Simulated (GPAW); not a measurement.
# BN (Qingsongite, F-43m): the B K absorption edge

Aim: the dependence of the B K near-edge features of BN (Qingsongite, F-43m) on volume.

Program: GPAW 26.7.0. Level of theory: X-ray absorption from dipole matrix elements to empty bands, plane-wave PAW LDA. Results are calculated unless marked as measured.

This is a report of a sequence of runs, with most program output left out.

## 1. Starting point

Symmetry: F-43m, No. 216, cubic system. Conventional cell: a = 3.615 Å, b = 3.615 Å, c = 3.615 Å, α = 90.00°, β = 90.00°, γ = 90.00°. N has 4 B at 1.57 Å nearest. Nearest to B lie 4 N at 1.57 Å. Farther neighbours and most contacts between anions are not listed.

As a file:

```xyz
2
Lattice="0.0000 1.8075 1.8075 1.8075 0.0000 1.8075 1.8075 1.8075 0.0000" Properties=species:S:1:pos:R:3 pbc="T T T"
N     2.7113    2.7113    2.7113
B     0.0000    0.0000    0.0000
```

## 2. The field without a hole

The ground state comes first: it tells whether the system has a gap, which decides how the excited electron is treated.

scf.py reads:

```python
import numpy as np
from ase import Atoms
from ase.parallel import parprint, paropen
from gpaw import GPAW, PW, FermiDirac, Mixer, MixerDif, setup_paths
from gpaw.test import gen
setup_paths.insert(0, '.')
gen('B', name='nch1s', xcname='LDA', corehole=(1, 0, 0), write_xml=True)
from gpaw.mpi import world
world.barrier()

atoms = Atoms('NB',
    cell=[[0, 1.8075, 1.8075],
     [1.8075, 0, 1.8075],
     [1.8075, 1.8075, 0]],
    scaled_positions=[[0.75, 0.75, 0.75],
     [0, 0, 0]],
    pbc=True)
atoms.calc = calc = GPAW(legacy_gpaw=True, mode=PW(500, force_complex_dtype=True), xc='LDA', setups={1: 'nch1s'},
    kpts={'size': (12, 12, 12), 'gamma': True}, occupations=FermiDirac(0.05),
    charge=0, mixer=Mixer(0.1, 5, 50), maxiter=150,
    convergence={'density': 0.0001, 'eigenstates': 1e-6}, txt='scf.txt')
energy = atoms.get_potential_energy() + calc.get_reference_energy()
ef = calc.get_fermi_level()
out = dict(energy=energy, fermi=ef, forces=atoms.get_forces().tolist())
parprint(f'all-electron energy {energy:.4f} eV, Fermi level {ef:.4f} eV')
ev = np.array([[calc.get_eigenvalues(k, s) for k in range(len(calc.get_ibz_k_points()))] for s in range(calc.get_number_of_spins())])
out['homo'], out['lumo'], out['counts'] = ev[ev < ef].max(), ev[ev > ef].min(), sorted(set((ev < ef).sum((0, 2)).tolist()))
out['filled'] = (ev[:, 0] < ef).sum(1).tolist()
import json
with paropen('out.json', 'w') as f:
    json.dump(out, f)
```

On the command line:

```
$ OMP_NUM_THREADS=1 mpirun -n 4 gpaw python scf.py
```

Run time: 3.8 s. Hardware: 4 MPI ranks of Arm Neoverse V1, shared host; peak memory 0.15 GiB.

The mesh shows a gap of 4.29 eV, so the hole is first treated in a charged cell, without the excited electron.

## 3. Supercell without a hole, the energy reference

The photon energy needs a difference of total energies, so the cell and mesh of the coming hole run are first run without a hole.

Edit scf.py of step 2 so:

```diff
@@ -10,11 +10,25 @@
 
-atoms = Atoms('NB',
-    cell=[[0, 1.8075, 1.8075],
-     [1.8075, 0, 1.8075],
-     [1.8075, 1.8075, 0]],
-    scaled_positions=[[0.75, 0.75, 0.75],
-     [0, 0, 0]],
+atoms = Atoms('N8B8',
+    cell=[[0, 3.615, 3.615],
+     [3.615, 0, 3.615],
+     [3.615, 3.615, 0]],
+    scaled_positions=[[0.375, 0.375, 0.375],
+     [0.375, 0.375, 0.875],
+     [0.375, 0.875, 0.375],
+     [0.875, 0.375, 0.375],
+     [0.375, 0.875, 0.875],
+     [0.875, 0.375, 0.875],
+     [0.875, 0.875, 0.375],
+     [0.875, 0.875, 0.875],
+     [0, 0, 0],
+     [0, 0, 0.5],
+     [0, 0.5, 0],
+     [0.5, 0, 0],
+     [0, 0.5, 0.5],
+     [0.5, 0, 0.5],
+     [0.5, 0.5, 0],
+     [0.5, 0.5, 0.5]],
     pbc=True)
-atoms.calc = calc = GPAW(legacy_gpaw=True, mode=PW(500, force_complex_dtype=True), xc='LDA', setups={1: 'nch1s'},
-    kpts={'size': (12, 12, 12), 'gamma': True}, occupations=FermiDirac(0.05),
+atoms.calc = calc = GPAW(legacy_gpaw=True, mode=PW(500, force_complex_dtype=True), xc='LDA', setups={8: 'nch1s'},
+    kpts={'size': (4, 4, 4), 'gamma': True}, occupations=FermiDirac(0.02),
     charge=0, mixer=Mixer(0.1, 5, 50), maxiter=150,
```

It took 11 s on 4 MPI ranks; peak memory 0.25 GiB; 43 s of CPU time.

Reference energy: -17218.559 eV with the cores included.

## 4. Spectrum with FCH, B atom 2

The holes are 5.1 Å apart. In GPAW the data set carries the hole's charge, so charge=0 means a charged cell and charge=-1 a neutral one. The excited electron is left out and a uniform background balances the charge. After the field has converged, empty bands are computed with the density fixed and the dipole matrix elements are summed.

The absorber has 4 N at 1.57 Å (tetrahedral, site symmetry -43m).

xas.py reads:

```python
import numpy as np
from ase import Atoms
from ase.parallel import parprint, paropen
from gpaw import GPAW, PW, FermiDirac, Mixer, MixerDif, setup_paths
from gpaw.test import gen
setup_paths.insert(0, '.')
gen('B', name='fch1s', xcname='LDA', corehole=(1, 0, 1), write_xml=True)
from gpaw.mpi import world
world.barrier()

atoms = Atoms('N8B8',
    cell=[[0, 3.615, 3.615],
     [3.615, 0, 3.615],
     [3.615, 3.615, 0]],
    scaled_positions=[[0.375, 0.375, 0.375],
     [0.375, 0.375, 0.875],
     [0.375, 0.875, 0.375],
     [0.875, 0.375, 0.375],
     [0.375, 0.875, 0.875],
     [0.875, 0.375, 0.875],
     [0.875, 0.875, 0.375],
     [0.875, 0.875, 0.875],
     [0, 0, 0],
     [0, 0, 0.5],
     [0, 0.5, 0],
     [0.5, 0, 0],
     [0, 0.5, 0.5],
     [0.5, 0, 0.5],
     [0.5, 0.5, 0],
     [0.5, 0.5, 0.5]],
    pbc=True)
atoms.calc = calc = GPAW(legacy_gpaw=True, mode=PW(500, force_complex_dtype=True), xc='LDA', setups={8: 'fch1s'},
    kpts={'size': (4, 4, 4), 'gamma': True}, occupations=FermiDirac(0.02),
    charge=0, mixer=Mixer(0.1, 5, 50), maxiter=150,
    convergence={'density': 0.0001, 'eigenstates': 1e-6}, txt='scf.txt')
energy = atoms.get_potential_energy() + calc.get_reference_energy()
ef = calc.get_fermi_level()
out = dict(energy=energy, fermi=ef, forces=atoms.get_forces().tolist())
parprint(f'all-electron energy {energy:.4f} eV, Fermi level {ef:.4f} eV')
ev = np.array([[calc.get_eigenvalues(k, s) for k in range(len(calc.get_ibz_k_points()))] for s in range(calc.get_number_of_spins())])
out['homo'], out['lumo'], out['counts'] = ev[ev < ef].max(), ev[ev > ef].min(), sorted(set((ev < ef).sum((0, 2)).tolist()))
out['filled'] = (ev[:, 0] < ef).sum(1).tolist()

from ase.units import Ha
from gpaw.xas import dipole_matrix_elements
nb = int(calc.get_number_of_electrons() / 2) + 59
top, nb = nb, nb + 8 + nb // 12
nscf = calc.fixed_density(kpts={'size': (6, 6, 6), 'gamma': True}, nbands=nb,
    convergence={'bands': top, 'eigenstates': 5e-3}, maxiter=60, txt='nscf.txt')
cell = atoms.cell.array
ops = [cell.T @ U.T @ np.linalg.inv(cell.T) for U in nscf.wfs.kd.symmetry.op_scc]
filled = [32]  # bands filled in the ground state, by spin
E = np.arange(-6, 34, 0.1)
fwhm = np.interp(E, [4, 25], [0.9, 3.5])
Y, X, zero, highest = 0, 0, 1e9, 1e9
for spin in range(nscf.get_number_of_spins()):
    wfs = nscf.wfs
    mine = wfs.bd.get_slice()  # this rank's bands
    A = dipole_matrix_elements(wfs.setups[8])
    eps = np.zeros((wfs.kd.nibzkpts, nb))
    d = np.zeros((3, A.shape[1], wfs.kd.nibzkpts, nb), complex)
    for kpt in wfs.kpt_u:
        if kpt.s == spin and 8 in kpt.P_ani:
            eps[kpt.k, mine] = kpt.eps_n * Ha
            d[:, :, kpt.k, mine] = (kpt.weight * wfs.nspins / 2) ** 0.5 * np.inner(A, kpt.P_ani[8])
    world.sum(eps)
    world.sum(d)
    T = np.einsum('amkn,bmkn->abkn', d, d.conj()).real
    T = sum(np.einsum('ai,ijkn,bj->abkn', R, T, R) for R in ops) / len(ops)
    empty = np.ones_like(eps, bool) & (np.arange(nb) >= filled[spin])
    zero, highest = min(zero, eps[empty].min()), min(highest, eps[:, top - 1].min())
    lines = [(eps, T, empty)] if spin == 0 else lines + [(eps, T, empty)]
for eps, T, empty in lines:
    f = np.einsum('aakn->akn', T).reshape(3, -1)
    x = eps.ravel() - zero
    w = np.interp(x, E, fwhm) / 2.35482
    g = np.exp(-0.5 * ((E[:, None] - x) / w) ** 2) / (w * (2 * np.pi) ** 0.5)
    Y = Y + (f * empty.ravel()) @ g.T
    X = X + (f * ~empty.ravel()) @ g.T
out.update(E=E.round(2).tolist(), xas=Y.tolist(), xes=X.tolist(), zero=zero, valid=highest - zero, nk=len(eps), nb=nb)
for i in range(0, len(E), 10):
    parprint(f'{E[i]:7.2f}', *(f'{v:10.3e}' for v in Y[:, i]))
import json
with paropen('out.json', 'w') as f:
    json.dump(out, f)
```

On the command line:

```
$ OMP_NUM_THREADS=1 mpirun -n 4 gpaw python xas.py
```

The job ended after 32 s (4 MPI ranks; peak memory 0.28 GiB; 2.1 min of CPU time).

The B K spectrum, B atom 2, full core hole (charged cell) (energy from the lowest empty level; intensity scaled to a mean of 1 over the first 20 eV):

| E (eV) | intensity |
| --- | --- |
| -2.0 | 0.00 |
| -1.4 | 0.00 |
| -0.8 | 0.00 |
| -0.2 | 0.07 |
| 0.4 | 0.49 |
| 1.0 | 1.67 |
| 1.6 | 2.85 |
| 2.2 | 2.03 |
| 2.8 | 2.27 |
| 3.4 | 3.40 |
| 4.0 | 3.47 |
| 4.6 | 2.01 |
| 5.2 | 1.40 |
| 5.8 | 1.23 |
| 6.4 | 1.04 |
| 7.0 | 0.76 |
| 7.6 | 0.63 |
| 8.2 | 0.60 |
| 8.8 | 0.63 |
| 9.4 | 0.73 |
| 10.0 | 0.76 |
| 10.6 | 0.66 |
| 11.2 | 0.50 |
| 11.8 | 0.38 |
| 12.4 | 0.31 |
| 13.0 | 0.25 |
| 13.6 | 0.23 |
| 14.2 | 0.26 |
| 14.8 | 0.31 |
| 15.4 | 0.33 |
| 16.0 | 0.33 |
| 16.6 | 0.31 |
| 17.2 | 0.33 |
| 17.8 | 0.41 |
| 18.4 | 0.57 |
| 19.0 | 0.81 |
| 19.6 | 1.07 |
| 20.2 | 1.24 |
| 20.8 | 1.24 |
| 21.4 | 1.07 |

Main maxima below 21 eV (height): 1.6 eV (2.85), 3.7 eV (3.76), 9.9 eV (0.77) and 20.5 eV (1.26). A K edge sees empty p states; a tetrahedral site has σ* states alone, so there is no π* peak.

The hole costs E(hole) − E(ground) = 181.21 eV, and the lowest empty level of the hole cell on the spectrum's mesh lies at 13.93 eV, which puts the zero at 195.14 eV. One term is added: -5.56 eV, since the hole is spin-paired here and a spin-polarised one costs that much less in the free atom (computed apart). The photon energy is then 189.58 eV. The functional and the charged cell's background leave an error in such absolute values: in the free atom LDA prices this hole 2.2 eV below PBE (computed apart), and PBE is itself good to a few eV.

## 5. Reference energy of the supercell

The cell changes for the next run, so it gets a reference energy of its own.

The cell differs from the one that the last finished run ended in (a 5.112 → 5.008 Å, b 5.112 → 5.008 Å, c 5.112 → 5.008 Å).

Edit scf.py of step 3 so:

```diff
@@ -11,5 +11,5 @@
 atoms = Atoms('N8B8',
-    cell=[[0, 3.615, 3.615],
-     [3.615, 0, 3.615],
-     [3.615, 3.615, 0]],
+    cell=[[0, 3.54120378, 3.54120378],
+     [3.54120378, 0, 3.54120378],
+     [3.54120378, 3.54120378, 0]],
     scaled_positions=[[0.375, 0.375, 0.375],
```

On the command line:

```
$ OMP_NUM_THREADS=1 mpirun -n 4 gpaw python scf.py
```

Elapsed: 11 s, on 4 MPI ranks; peak memory 0.25 GiB; 44 s of CPU time.

Reference energy: -17218.448 eV with the cores included.

## 6. Spectrum with FCH, B atom 2

Shorter bonds are expected to push antibonding states and scattering resonances up, and longer ones down; the cell is scaled to test that.

Changed against the first core-hole run: volume scale from 1 to 0.94.

Edit xas.py of step 4 so:

```diff
@@ -11,5 +11,5 @@
 atoms = Atoms('N8B8',
-    cell=[[0, 3.615, 3.615],
-     [3.615, 0, 3.615],
-     [3.615, 3.615, 0]],
+    cell=[[0, 3.54120378, 3.54120378],
+     [3.54120378, 0, 3.54120378],
+     [3.54120378, 3.54120378, 0]],
     scaled_positions=[[0.375, 0.375, 0.375],
@@ -45,3 +45,3 @@
 from gpaw.xas import dipole_matrix_elements
-nb = int(calc.get_number_of_electrons() / 2) + 59
+nb = int(calc.get_number_of_electrons() / 2) + 56
 top, nb = nb, nb + 8 + nb // 12
```

On the command line:

```
$ OMP_NUM_THREADS=1 mpirun -n 4 gpaw python xas.py
```

Run time: 30 s. Hardware: 4 MPI ranks; peak memory 0.28 GiB; 2 min of CPU time.

| E (eV) | first run | this run |
| --- | --- | --- |
| -2.0 | 0.00 | 0.00 |
| -1.0 | 0.00 | 0.00 |
| 0.0 | 0.15 | 0.11 |
| 1.0 | 1.67 | 1.13 |
| 2.0 | 2.35 | 2.62 |
| 3.0 | 2.60 | 2.11 |
| 4.0 | 3.47 | 3.83 |
| 5.0 | 1.49 | 1.83 |
| 6.0 | 1.18 | 1.34 |
| 7.0 | 0.76 | 0.99 |
| 8.0 | 0.61 | 0.69 |
| 9.0 | 0.65 | 0.63 |
| 10.0 | 0.76 | 0.74 |
| 11.0 | 0.55 | 0.74 |
| 12.0 | 0.35 | 0.51 |
| 13.0 | 0.25 | 0.36 |
| 14.0 | 0.24 | 0.29 |
| 15.0 | 0.32 | 0.30 |
| 16.0 | 0.33 | 0.35 |
| 17.0 | 0.32 | 0.32 |
| 18.0 | 0.45 | 0.33 |
| 19.0 | 0.81 | 0.49 |
| 20.0 | 1.20 | 0.85 |
| 21.0 | 1.20 | 1.21 |

Against the first run the r.m.s. difference is 19 %. A shift of +0.2 eV leaves 9 %. The highest intensity below 16 eV goes from 3.7 eV (3.76) to 4.0 eV (3.83).

The photon energy of the zero moves by -0.09 eV.

## 7. Supercell without a hole, the energy reference

The cell differs from the one that the last finished run ended in (a 5.008 → 5.061 Å, b 5.008 → 5.061 Å, c 5.008 → 5.061 Å).

Edit scf.py of step 5 so:

```diff
@@ -11,5 +11,5 @@
 atoms = Atoms('N8B8',
-    cell=[[0, 3.54120378, 3.54120378],
-     [3.54120378, 0, 3.54120378],
-     [3.54120378, 3.54120378, 0]],
+    cell=[[0, 3.57848235, 3.57848235],
+     [3.57848235, 0, 3.57848235],
+     [3.57848235, 3.57848235, 0]],
     scaled_positions=[[0.375, 0.375, 0.375],
```

On the command line:

```
$ OMP_NUM_THREADS=1 mpirun -n 4 gpaw python scf.py
```

Run time: 11 s. Hardware: 4 MPI ranks; peak memory 0.25 GiB; 44 s of CPU time.

Reference energy: -17218.593 eV with the cores included.

## 8. Spectrum with FCH, B atom 2

Changed against the first core-hole run: volume scale from 1 to 0.97.

Edit xas.py of step 6 so:

```diff
@@ -11,5 +11,5 @@
 atoms = Atoms('N8B8',
-    cell=[[0, 3.54120378, 3.54120378],
-     [3.54120378, 0, 3.54120378],
-     [3.54120378, 3.54120378, 0]],
+    cell=[[0, 3.57848235, 3.57848235],
+     [3.57848235, 0, 3.57848235],
+     [3.57848235, 3.57848235, 0]],
     scaled_positions=[[0.375, 0.375, 0.375],
@@ -45,3 +45,3 @@
 from gpaw.xas import dipole_matrix_elements
-nb = int(calc.get_number_of_electrons() / 2) + 56
+nb = int(calc.get_number_of_electrons() / 2) + 58
 top, nb = nb, nb + 8 + nb // 12
```

On the command line:

```
$ OMP_NUM_THREADS=1 mpirun -n 4 gpaw python xas.py
```

Elapsed: 30 s, on 4 MPI ranks; peak memory 0.28 GiB; 2 min of CPU time.

| E (eV) | first run | this run |
| --- | --- | --- |
| -2.0 | 0.00 | 0.00 |
| -1.0 | 0.00 | 0.00 |
| 0.0 | 0.15 | 0.13 |
| 1.0 | 1.67 | 1.39 |
| 2.0 | 2.35 | 2.51 |
| 3.0 | 2.60 | 2.35 |
| 4.0 | 3.47 | 3.73 |
| 5.0 | 1.49 | 1.63 |
| 6.0 | 1.18 | 1.26 |
| 7.0 | 0.76 | 0.87 |
| 8.0 | 0.61 | 0.65 |
| 9.0 | 0.65 | 0.62 |
| 10.0 | 0.76 | 0.78 |
| 11.0 | 0.55 | 0.66 |
| 12.0 | 0.35 | 0.42 |
| 13.0 | 0.25 | 0.31 |
| 14.0 | 0.24 | 0.25 |
| 15.0 | 0.32 | 0.31 |
| 16.0 | 0.33 | 0.34 |
| 17.0 | 0.32 | 0.31 |
| 18.0 | 0.45 | 0.37 |
| 19.0 | 0.81 | 0.63 |
| 20.0 | 1.20 | 1.05 |
| 21.0 | 1.20 | 1.27 |

Against the first run the r.m.s. difference is 10 %. The highest intensity below 16 eV goes from 3.7 eV (3.76) to 3.9 eV (3.81).

The photon energy of the zero moves by -0.04 eV.

## 9. Reference energy of the supercell

The cell differs from the one that the last finished run ended in (a 5.061 → 5.163 Å, b 5.061 → 5.163 Å, c 5.061 → 5.163 Å).

Edit scf.py of step 7 so:

```diff
@@ -11,5 +11,5 @@
 atoms = Atoms('N8B8',
-    cell=[[0, 3.57848235, 3.57848235],
-     [3.57848235, 0, 3.57848235],
-     [3.57848235, 3.57848235, 0]],
+    cell=[[0, 3.65079441, 3.65079441],
+     [3.65079441, 0, 3.65079441],
+     [3.65079441, 3.65079441, 0]],
     scaled_positions=[[0.375, 0.375, 0.375],
```

On the command line:

```
$ OMP_NUM_THREADS=1 mpirun -n 4 gpaw python scf.py
```

The job ended after 11 s (4 MPI ranks; peak memory 0.25 GiB; 45 s of CPU time).

Reference energy: -17218.253 eV with the cores included.

## 10. Spectrum with FCH, B atom 2

Changed against the first core-hole run: volume scale from 1 to 1.03.

Edit xas.py of step 8 so:

```diff
@@ -11,5 +11,5 @@
 atoms = Atoms('N8B8',
-    cell=[[0, 3.57848235, 3.57848235],
-     [3.57848235, 0, 3.57848235],
-     [3.57848235, 3.57848235, 0]],
+    cell=[[0, 3.65079441, 3.65079441],
+     [3.65079441, 0, 3.65079441],
+     [3.65079441, 3.65079441, 0]],
     scaled_positions=[[0.375, 0.375, 0.375],
@@ -45,3 +45,3 @@
 from gpaw.xas import dipole_matrix_elements
-nb = int(calc.get_number_of_electrons() / 2) + 58
+nb = int(calc.get_number_of_electrons() / 2) + 61
 top, nb = nb, nb + 8 + nb // 12
```

On the command line:

```
$ OMP_NUM_THREADS=1 mpirun -n 4 gpaw python xas.py
```

The job ended after 33 s (4 MPI ranks; peak memory 0.28 GiB; 2.2 min of CPU time).

| E (eV) | first run | this run |
| --- | --- | --- |
| -2.0 | 0.00 | 0.00 |
| -1.0 | 0.00 | 0.00 |
| 0.0 | 0.15 | 0.18 |
| 1.0 | 1.67 | 1.98 |
| 2.0 | 2.35 | 2.19 |
| 3.0 | 2.60 | 2.85 |
| 4.0 | 3.47 | 3.15 |
| 5.0 | 1.49 | 1.40 |
| 6.0 | 1.18 | 1.09 |
| 7.0 | 0.76 | 0.66 |
| 8.0 | 0.61 | 0.59 |
| 9.0 | 0.65 | 0.70 |
| 10.0 | 0.76 | 0.71 |
| 11.0 | 0.55 | 0.46 |
| 12.0 | 0.35 | 0.30 |
| 13.0 | 0.25 | 0.21 |
| 14.0 | 0.24 | 0.25 |
| 15.0 | 0.32 | 0.32 |
| 16.0 | 0.33 | 0.31 |
| 17.0 | 0.32 | 0.35 |
| 18.0 | 0.45 | 0.57 |
| 19.0 | 0.81 | 0.99 |
| 20.0 | 1.20 | 1.24 |
| 21.0 | 1.20 | 1.01 |

The scaled spectrum changes by 9 % r.m.s. The highest intensity below 16 eV goes from 3.7 eV (3.76) to 3.6 eV (3.71).

The photon energy of the zero moves by +0.05 eV.

## 11. Supercell without a hole, the energy reference

The cell differs from the one that the last finished run ended in (a 5.163 → 5.213 Å, b 5.163 → 5.213 Å, c 5.163 → 5.213 Å).

Edit scf.py of step 9 so:

```diff
@@ -11,5 +11,5 @@
 atoms = Atoms('N8B8',
-    cell=[[0, 3.65079441, 3.65079441],
-     [3.65079441, 0, 3.65079441],
-     [3.65079441, 3.65079441, 0]],
+    cell=[[0, 3.68590035, 3.68590035],
+     [3.68590035, 0, 3.68590035],
+     [3.68590035, 3.68590035, 0]],
     scaled_positions=[[0.375, 0.375, 0.375],
```

On the command line:

```
$ OMP_NUM_THREADS=1 mpirun -n 4 gpaw python scf.py
```

Elapsed: 11 s, on 4 MPI ranks; peak memory 0.25 GiB; 45 s of CPU time.

Reference energy: -17217.733 eV with the cores included.

(Part 1 of 2 ends here.)

[Logs are printed without paths, hosts, clocks, repeated set-up lines and the standing remarks that a program may print on its own settings, such as how far it seeks lower states.]

[Hosts, paths, dates, database ids (printed as entryN), source tags and the programs' standing remarks are cut or masked in the printed files.]

[Lists of maxima count a maximum above −3 eV only where it reaches 4 % of the highest in the window and stands out from its surroundings by 2 % of it (1.5 % where it reaches 55 %); shoulders and weaker maxima are passed over, and of the rest the first, up to two pre-edge ones and the few strongest are named.]
